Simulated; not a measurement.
# BaZrS3 (Pnma): the HSE06 gap against the k mesh of the hybrid

How far can the k mesh of the hybrid be lowered for the gap of BaZrS3 (Pnma)?

Program: the unnamed code. Level of theory: DFT, HSE06, plane waves, PAW. Results are calculated unless marked as measured.

### 1. Starting point

The structure is orthorhombic, space group Pnma (No. 62). The conventional cell has a = 7.046 Å, b = 9.975 Å, c = 7.062 Å, α = 90.00°, β = 90.00°, γ = 90.00°. Nearest to Ba lie 10 S at 3.14 to 3.96 Å. Nearest to Zr lie 6 S at 2.54 to 2.55 Å. Nearest to S lie 2 Zr at 2.54 Å and 4 Ba at 3.14 to 3.96 Å. S has 2 Zr at 2.54 to 2.55 Å and 3 Ba at 3.15 to 3.44 Å nearest. Farther neighbours and most contacts between anions are not listed.

Geometry: measured lattice cell, ions relaxed with PBE; the structure entry is the Materials Project's. The runs that relaxed it are not among those shown. Spin-orbit coupling is left out unless a step names it. The default PAW set here is soft_2. Its files were made with PBE.

### 2. k mesh of the hybrid: 2×2×2

Contents of input.yaml:

```yaml
crystal:
  lattice:
    - [7.0463, 0.0, 0.0]
    - [0.0, 9.9753, 0.0]
    - [0.0, 0.0, 7.0625]
  atoms:
    - { symbol: Ba, position: [0.0463411111, 0.25, 0.0081900975] }
    - { symbol: Ba, position: [0.4536588889, 0.75, 0.5081900975] }
    - { symbol: Ba, position: [0.5463411111, 0.25, 0.4918099025] }
    - { symbol: Ba, position: [0.9536588889, 0.75, 0.9918099025] }
    - { symbol: Zr, position: [0.0, 0.0, 0.5] }
    - { symbol: Zr, position: [0.5, 0.0, 0.0] }
    - { symbol: Zr, position: [0.5, 0.5, 0.0] }
    - { symbol: Zr, position: [0.0, 0.5, 0.5] }
    - { symbol: S, position: [0.9943131868, 0.25, 0.5668202799] }
    - { symbol: S, position: [0.5056868132, 0.75, 0.0668202799] }
    - { symbol: S, position: [0.4943131868, 0.25, 0.9331797201] }
    - { symbol: S, position: [0.0056868132, 0.75, 0.4331797201] }
    - { symbol: S, position: [0.2103260493, 0.9653440677, 0.7886856955] }
    - { symbol: S, position: [0.2896739507, 0.0346559323, 0.2886856955] }
    - { symbol: S, position: [0.7103260493, 0.5346559323, 0.7113143045] }
    - { symbol: S, position: [0.7896739507, 0.4653440677, 0.2113143045] }
    - { symbol: S, position: [0.7896739507, 0.0346559323, 0.2113143045] }
    - { symbol: S, position: [0.7103260493, 0.9653440677, 0.7113143045] }
    - { symbol: S, position: [0.2896739507, 0.4653440677, 0.2886856955] }
    - { symbol: S, position: [0.2103260493, 0.5346559323, 0.7886856955] }
kpoints:
  mp_grid: { grid: [2, 2, 2] }
  band_path:
    path:
      - [0.0, 0.0, 0.0]
      - [0.5, 0.0, 0.0]
      - [0.5, 0.5, 0.0]
      - [0.0, 0.5, 0.0]
      - [0.0, 0.0, 0.5]
      - [0.5, 0.0, 0.5]
      - [0.5, 0.5, 0.5]
      - [0.0, 0.5, 0.5]
    npoints: 1
hamiltonian:
  xc: hse06
scf:
  occupations: { method: fixed }
  n_extra_bands: 10
output:
  eigenvalues: true
```

On the command line:

```console
dft run input.yaml --threads 3 --pin off --max-ram 92160MiB --backend cuda --events-out ev --progress --plain --runs-dir out --devices 1 --max-vram 13GiB
```

Numbers of over 12 decimals in the logs are rounded to 6 here.

The log of the run:

```text
scf.n_extra_bands = 10 over 80 filled bands (N_el = 160.0): the run solves 90 bands
GPUs: using 1 of 1 available (devices: 1).
Engine: dft, x86_64-unknown-linux-gnu
Pseudopotentials: kind: paw
Pseudopotential: Ba, paw, valence charge 10, recommended cutoff 420 eV (normal), Ba.paw
Pseudopotential: Zr, paw, valence charge 12, recommended cutoff 420 eV (normal), Zr.paw
Pseudopotential: S, paw, valence charge 6, recommended cutoff 420 eV (normal), S.paw
Functional definition: HSE06
  parameter a = 0.25
  parameter omega = 0.11/bohr
  exchange = pbe_x - a*pbe_x_sr(omega) + a*exact_x_sr(omega)
  correlation = pbe_c
davidson cushion auto → on  (no smearing: the cushion is to keep the highest requested band from converging to the state above it; pin scf.eigensolver.cushion to override)
device memory: the entry about to start is reckoned to put 5.2 GiB on a device that reports 25.2 GiB free (of which the cap on the GPU budget leaves the run 13.0 GiB)
GPU FFT provider: cuFFT
GPU libraries: cuBLAS 13.8.2, cuFFT 12.4.0, cuSOLVER 12.3.4
Crystal: 20 atoms, lattice volume = 496.416 Å³
Basis set: ecut = 420 eV, 9753 PW (Γ)
Bands: 90, of which v1, the nominal top of the filled ones, is band 80 counted from 1 (79 counted from 0)
Symmetry: 8 space group operations
Space group: Pnma (ITA 62), of the structure as read, at distance tolerance 7.9e-5 Å
k-points: 8
Non-local potential: Ba, projectors of the file, l = 0: 3, l = 1: 2, l = 2: 2, l = 3: 2
Non-local potential: Zr, projectors of the file, l = 0: 3, l = 1: 2, l = 2: 2, l = 3: 2
Non-local potential: S, projectors of the file, l = 0: 2, l = 1: 2, l = 2: 2
PAW form: soft (Blöchl's): semilocal exchange-correlation on the pseudo side does not see the compensation charge
PAW frozen core: Ba, regenerated for the run's functional, and the local potential with it (the file was generated under x = pbe(κ = 0.804, μ = 0.219515), c = pbe(β = 0.066725))
PAW frozen core: Zr, regenerated for the run's functional, and the local potential with it (the file was generated under x = pbe(κ = 0.804, μ = 0.219515), c = pbe(β = 0.066725))
PAW frozen core: S, regenerated for the run's functional, and the local potential with it (the file was generated under x = pbe(κ = 0.804, μ = 0.219515), c = pbe(β = 0.066725))
PAW one-centre angular grid: Ba, 194 points (default); XC on 64 Gauss nodes
PAW one-centre angular grid: Zr, 590 points (default); XC on 64 Gauss nodes
PAW one-centre angular grid: S, 110 points (default); XC on 64 Gauss nodes
Initial density: superposition of atomic densities (neutral atoms: chi_scale 0, normalization atom), corrected by the library's trained network
Initial wavefunctions: pseudopotential atomic-orbital guess
GPU buffer pool allocated for 165888 grid points (all kernels)
GPU transforms: local potential and band sums: pruned to the plane-wave sphere, on 48×72×48
Functional: x = pbe(κ = 0.804, μ = 0.219515), c = pbe(β = 0.066725), warm-up for x = pbe(κ = 0.804, μ = 0.219515) + 0.25 (exact − pbe) at short range (hse, ω = 0.207870 Å⁻¹), c = pbe(β = 0.066725); HSE06 as pw.x's `hse` composes it (authors' and Libxc's form: `xc: wpbeh`)
SCF iter   1: F=—  HF=-51395.056810 eV  |F-HF|=—  |Δ(HF+E_count)|=         —  Δρ=1.47e-3  dr2=6.32e-3  ethr=1.77e-3  ⟨swp⟩=8.2  Hψ=3609  notcnv=0
preconditioner: auto → none  [insulator: Δε(μ)=0.968 eV  Ē_g=8.090 eV  n_scr=98 (ndim 8)  ℏωp=18.3 eV  f_vac=0.000]
SCF iter   2: F=—  HF=-51395.084944 eV  |F-HF|=—  |Δ(HF+E_count)|=   2.81e-2  Δρ=8.54e-4  dr2=4.00e-3  ethr=3.95e-6  ⟨swp⟩=7.4  Hψ=3643  notcnv=0
SCF iter   3: F=—  HF=-51395.084767 eV  |F-HF|=—  |Δ(HF+E_count)|=   1.76e-4  Δρ=3.98e-4  dr2=6.85e-4  ethr=2.50e-6  ⟨swp⟩=3.1  Hψ=1988  notcnv=0
SCF iter   4: F=—  HF=-51395.085129 eV  |F-HF|=—  |Δ(HF+E_count)|=   3.62e-4  Δρ=1.90e-4  dr2=2.57e-4  ethr=4.28e-7  ⟨swp⟩=5.0  Hψ=2139  notcnv=0
[...]
SCF iter   3: F=—  HF=-51432.254396 eV  |F-HF|=—  |Δ(HF+E_count)|=   2.22e-2  Δρ=1.60e-3  dr2=1.20e-2  ethr=4.36e-7  ⟨swp⟩=7.1  Hψ=3505  notcnv=0
SCF iter   4: F=—  HF=-51432.251013 eV  |F-HF|=—  |Δ(HF+E_count)|=   3.38e-3  Δρ=7.81e-4  dr2=3.46e-3  ethr=4.36e-7  ⟨swp⟩=5.0  Hψ=2514  notcnv=0
SCF iter   5: F=—  HF=-51432.262249 eV  |F-HF|=—  |Δ(HF+E_count)|=   1.12e-2  Δρ=6.24e-4  dr2=4.86e-3  ethr=4.36e-7  ⟨swp⟩=5.0  Hψ=2659  notcnv=0
iter 6 solved again at ethr=6.76e-9 eV; its pass at ethr=4.36e-7 eV (dr2=1.08e-5 eV) is discarded
SCF iter   6: F=-51432.260787 eV  HF=-51432.260795 eV  |F-HF|=7.54e-6  |Δ(HF+E_count)|=   1.45e-3  Δρ=5.21e-5  dr2=3.64e-5  ethr=6.76e-9  ⟨swp⟩=4.4  Hψ=4521  notcnv=0
SCF 2 stopped early in 6 iterations: F = -51432.260787 eV  dr2 = 3.64e-5
  greatest PAW one-centre occupation: 0.993 electrons in one spin orbital (limit 2), on the Zr atom at site 7 (counted from 0), in its partial waves of l = 0
hybrid outer 1: dexx = +7.739e-2 eV, tail = 1.33e-4 eV
GPU FFT provider: cuFFT
GPU libraries: cuBLAS 13.8.2, cuFFT 12.4.0, cuSOLVER 12.3.4
GPU buffer pool allocated for 165888 grid points (all kernels)
GPU transforms: local potential and band sums: pruned to the plane-wave sphere, on 48×72×48
Exchange kernel: α = 0.2500, screened, ω = 0.2079 Å⁻¹, Wigner–Seitz truncation, v(0) = 1027.2392 eV·Å³, q-mesh 2×2×2, nearest image of the exchange supercell L = 14.09 Å, pair-density grid 36×48×36, without the augmentation charges, whose exchange is taken in its separable form by FFT convolution over the k-point mesh (sized by the pseudopotential files, 48×72×48 at the most), smooth part of the exact exchange by density-matrix convolution in up to 8.15 GiB of GPU memory as planned if the GPU has room (build and FFT work areas not counted)
Frozen-core exchange: fock
SCF iter   1: F=—  HF=-51432.260529 eV  |F-HF|=—  |Δ(HF+E_count)|=         —  Δρ=7.03e-5  dr2=5.71e-5  ethr=4.16e-7  ⟨swp⟩=4.0  Hψ=1732  notcnv=0
preconditioner: auto → none  [insulator: Δε(μ)=1.775 eV  Ē_g=9.508 eV  n_scr=98 (ndim 8)  ℏωp=18.3 eV  f_vac=0.000]
iter 2 solved again at ethr=1.01e-9 eV; its pass at ethr=3.51e-8 eV (dr2=1.62e-6 eV) is discarded
SCF iter   2: F=—  HF=-51432.260514 eV  |F-HF|=—  |Δ(HF+E_count)|=   1.55e-5  Δρ=1.79e-5  dr2=2.91e-6  ethr=1.01e-9  ⟨swp⟩=4.0  Hψ=4036  notcnv=0
SCF iter   3: F=—  HF=-51432.260527 eV  |F-HF|=—  |Δ(HF+E_count)|=   1.32e-5  Δρ=2.04e-5  dr2=4.02e-6  ethr=9.94e-10  ⟨swp⟩=6.4  Hψ=2199  notcnv=0  defer=14
SCF iter   4: F=-51432.260526 eV  HF=-51432.260526 eV  |F-HF|=7.91e-9  |Δ(HF+E_count)|=   1.22e-6  Δρ=2.98e-6  dr2=8.03e-8  ethr=9.94e-10  ⟨swp⟩=4.0  Hψ=2209  notcnv=0
SCF 3 converged in 4 iterations: F = -51432.260526 eV  dr2 = 8.03e-8
hybrid outer 2: dexx = +1.600e-5 eV, tail = 1.89e-7 eV, Δε = 3.72e-3 eV (about 1.35e-4 eV left of the loop's levels)
device memory: the entry about to start is reckoned to put 2.0 GiB on a device that reports 25.1 GiB free (of which the cap on the GPU budget leaves the run 13.0 GiB)
NSCF: frozen V_eff on 8 k-points
hybrid SCF converged: 2 outer / 10 inner (+5 warm-up), last move |dexx| = 1.60e-5 eV, tail = 1.89e-7 eV
Stability not checked: this state was not tested for a lower state beside it, because the functional holds exact exchange (a hybrid, or Hartree-Fock), whose exchange loop this test does not read (fock_operator; see scf.lower_state_search)
Free energy (F): -51432.260527 eV
Frozen-core exchange: fock
Harris-Foulkes:  -51432.260527 eV  (|F-HF|=7.91e-9)
Internal energy: -51432.260527 eV  (E = F + TS)
E sigma→0 (E₀):  -51432.260527 eV
Fermi energy:    6.907039 eV
--- Per-component energies (eV) ---
  E_band       = -985.392436
  E_kinetic    = 3291.866368
  E_local      = -6012.610764  (includes V_loc(G=0)·N_el)
  E_nonlocal   = 868.133854
  E_hartree    = 1989.545197
  E_xc         = -2006.094864
  E_vxc        = -1901.036913  (∫ρ·V_xc dr)
  E_exx        = -338.343765  (= α·E_x^exact, valence–valence)
  E_paw        = -40105.567172  (= ΣΔE_a)
  E_vpaw       = -534.150422  (= ΣTr[D̂ρ^β])
  E_aug_tail   = 0.000105  (compensation charges beyond the density's cutoff)
  E_ewald      = -9115.899999
  E_core_change = -3.289488  (= ΣΔE_core)
  E_smearing   = -0.000000  (= −TS)
  E_closure    = -0.000000  (closes the sum)
  Σ components = -51432.260527   (vs F -51432.260527, Δ=0.00e0)
--- Band table (eV; the first three rows and the last of 8) ---
  k-point 0: bands = [... 76 lower, 6.6649, 6.7575, 6.8470, 6.9070, 8.6795, 8.7131, 8.8363, 8.9727, ... 6 higher]
  k-point 1: bands = [... 76 lower, 6.3485, 6.3485, 6.5963, 6.5963, 9.8156, 9.8156, 9.8855, 9.8855, ... 6 higher]
  k-point 2: bands = [... 76 lower, 6.6377, 6.6377, 6.6465, 6.6465, 8.8675, 8.8675, 9.7589, 9.7589, ... 6 higher]
  k-point 7: bands = [... 76 lower, 6.4746, 6.4746, 6.4746, 6.4746, 9.8884, 9.8884, 9.8884, 9.8884, ... 6 higher]
```

Wall time 66 s (1 × NVIDIA H100 80GB HBM3 (shared by 6 runs) with 3 threads of AMD EPYC 7R13 (Zen 3), shared host); peak memory 1.9 GiB.

The column dr2 measures how far the density is from self-consistency, as an energy; F and HF (Harris–Foulkes) agree once it is small.

Numbers from this step:

- gap: 1.772 eV
- valence top at: Γ
- conduction bottom at: Γ
- least direct gap: 1.772 eV
- exact-exchange fraction: 0.25

The gap is direct, at Γ.

### 3. k mesh of the hybrid: 4×2×4

input.yaml, as its differences from that of step 2:

```diff
@@ -27,3 +27,3 @@
 kpoints:
-  mp_grid: { grid: [2, 2, 2] }
+  mp_grid: { grid: [4, 2, 4] }
   band_path:
```

The log of the run:

```text
[...]
GPUs: using 1 of 1 available (devices: 1).
[...]
GPU FFT provider: cuFFT
GPU libraries: cuBLAS 13.8.2, cuFFT 12.4.0, cuSOLVER 12.3.4
Crystal: 20 atoms, lattice volume = 496.416 Å³
Basis set: ecut = 420 eV, 9753 PW (Γ)
Bands: 90, of which v1, the nominal top of the filled ones, is band 80 counted from 1 (79 counted from 0)
[... 1 set-up line as in the run before ...]
[...]
k-points: 18 of 32
[...]
E sigma→0 (E₀):  -51432.476809 eV
Fermi energy:    6.908113 eV
[...]
--- Band table (eV; the first three rows and the last of 18) ---
  k-point 0: bands = [... 76 lower, 6.6577, 6.7556, 6.8400, 6.9081, 8.6961, 8.7199, 8.8300, 8.9779, ... 6 higher]
  k-point 1: bands = [... 76 lower, 6.5518, 6.6517, 6.6885, 6.7024, 9.0746, 9.1045, 9.3105, 9.4675, ... 6 higher]
  k-point 2: bands = [... 76 lower, 6.3411, 6.3411, 6.5896, 6.5896, 9.8299, 9.8299, 9.8977, 9.8977, ... 6 higher]
  k-point 17: bands = [... 76 lower, 6.4678, 6.4678, 6.4678, 6.4678, 9.9054, 9.9054, 9.9054, 9.9054, ... 6 higher]
[key lines of the parts left out:]
Free energy (F): -51432.476809 eV
```

It took 3.4 min on 1 × NVIDIA H100 80GB HBM3 (shared by 6 runs) with 3 threads; peak memory 2.8 GiB.

This step gave:

```yaml
gap: 1.788 eV
valence_top_at: Γ
conduction_bottom_at: Γ
least_direct_gap: 1.788 eV
```

The gap is 1.788 eV, +0.016 eV from the run before at this level.

### 4. The series

Differences are against the last row; a negative gap means that bands overlap, and a run with a band path holds that path's time. Times are wall times on 1 × NVIDIA H100 80GB HBM3 (shared by 6 runs) with 3 threads of AMD EPYC 7R13 (Zen 3), shared host, good to a factor of about two.

| k mesh of the hybrid | gap (eV) | direct gap (eV) | gap error (eV) | energy error (meV/atom) | irreducible k | time |
| --- | --- | --- | --- | --- | --- | --- |
| 2×2×2 | 1.772 | 1.772 | −0.016 | +10.8 | 8 | 66 s |
| 4×2×4 | 1.788 | 1.788 | +0.000 | +0.0 | 18 | 3.4 min |

### 5. Results

```yaml
2x2x2: 1.772 eV
4x2x4: 1.788 eV
```

What this shows: The gap holds to 0.02 eV from 2×2×2 on, the cheapest setting tried. At 2×2×2 the gap is off by −0.016 eV and the energy by +11 meV/atom. The gap is read over the mesh and added points near the edges, so meshes differ mainly through the density and, for a hybrid, the exchange operator.

[Paths, hosts, dates, memory and timing lines, banners, echoed tables and standing remarks are left out of the program output.]

[Logs are printed without paths, hosts, clocks, repeated set-up lines and the standing remarks that a program may print on its own settings, such as how far it seeks lower states.]

[Runs of the session that timed out or met a known fault of the program may be left out.]

[Cells called generated may have been cut or substituted from an entry of the Crystallography Open Database or the Materials Project.]

[Hosts, paths, dates, database ids (printed as entryN), source tags and the programs' standing remarks are cut or masked in the printed files.]
